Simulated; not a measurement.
## SiC (Moissanite, P6_3mc): ε0 along the axis against k divisions along a1, fitted and tested on a withheld row

System: SiC (Moissanite, P6_3mc), 2 C and 2 Si in the cell. Cell as run: a = 3.056, b = 3.056, c = 5.016 Å, angles 90.0, 90.0, 120.0°, 4 atoms. From the study “SiC (Moissanite, P6_3mc): the dielectric response against the k mesh”.

Method: DFT LDA, scalar-relativistic, plane waves, PAW; PAW set soft_1. Settings shared by all rows: cutoff 420 eV. The highest mode without the field stays within 1 cm⁻¹ of its last value from 4 divisions on. The PAW files were made for PBE; the program adapts parts of them to the functional of the run, but their partial waves stay those of PBE, an approximation that was not tested in this session. Only the zone centre was solved, so an instability at another wavevector cannot show here.

One cell throughout; the field response is solved on the k mesh of the run itself. The axis is the Cartesian z axis of the cell.

Results; the value marked ? is withheld:

```tsv
k divisions along a1	ε0 along the axis
4	10.595
6	11.020
8	11.239
10	?
12	11.295
14	11.300
16	11.301
```

Choose a law, fit it, and give the withheld ε0 along the axis (k divisions along a1 = 10).

**Law.** In an insulator the error of a k mesh falls about exponentially with the number of divisions N, so ε0 is a straight line in u = exp(−N/N₀); trying N₀ in steps of 0.1 on the rows given, the residuals are least at N₀ = 1.3. Only rows from 6 divisions up are used. In symbols, ε0 = c0 + c1 u.

**Fit.** Least squares on 5 rows: the means are 0.00242945 for u and 11.231 for the value; the sums about the means are Sxx = 7.2994e-5 and Sxy = -0.00206352. So c1 = Sxy/Sxx = -28.2697 and c0 = 11.231 − c1 × 0.00242945 = 11.2997.

```tsv
k divisions along a1	computed	fit	computed − fit
6	11.020	11.0199	0.0001
8	11.239	11.2396	-0.0006
12	11.295	11.2969	-0.0019
14	11.300	11.2991	0.0009
16	11.301	11.2996	0.0014
```

The intercept, 11.3, is this law's estimate for an infinitely dense mesh, but the densest mesh of the table has already passed it, so one exponential fails in the tail.

**Prediction.** At k divisions along a1 = 10 the law predicts 11.2868. The computed value is 11.277, 0.0098 below the prediction (0.1 % of it). The row lies between fitted rows, so this is an interpolation. The miss is 8.3 times the rms residual of the fit, 0.0012.

So the prediction fails: the law follows the fitted rows but not this one.

Measured cost of this study's runs, whether or not they are used above (LDA, SiC, 4 atoms, cutoff 420 eV), all on 8 threads of Arm Neoverse N1, shared host:

| run | k-mesh | runs | wall time |
| --- | --- | --- | --- |
| cell relaxation | 9×9×4 | 1 | 3.3 s |
| cell relaxation | 12×12×6 | 2 | 3.4 to 3.6 s each |
| DFPT phonons | 4×4×2 | 1 | 2.1 s |
| DFPT phonons | 6×6×3 | 1 | 4 s |
| DFPT phonons | 8×8×4 | 1 | 7.6 s |
| DFPT phonons | 10×10×5 | 1 | 13 s |
| DFPT phonons | 12×12×6 | 1 | 22 s |
| DFPT phonons | 14×14×7 | 1 | 33 s |
| DFPT phonons | 16×16×8 | 1 | 48 s |

[Logs are printed without paths, hosts, clocks, repeated set-up lines and the standing remarks that a program may print on its own settings, such as how far it seeks lower states.]

[Hosts, paths, dates, database ids (printed as entryN), source tags and the programs' standing remarks are cut or masked in the printed files.]
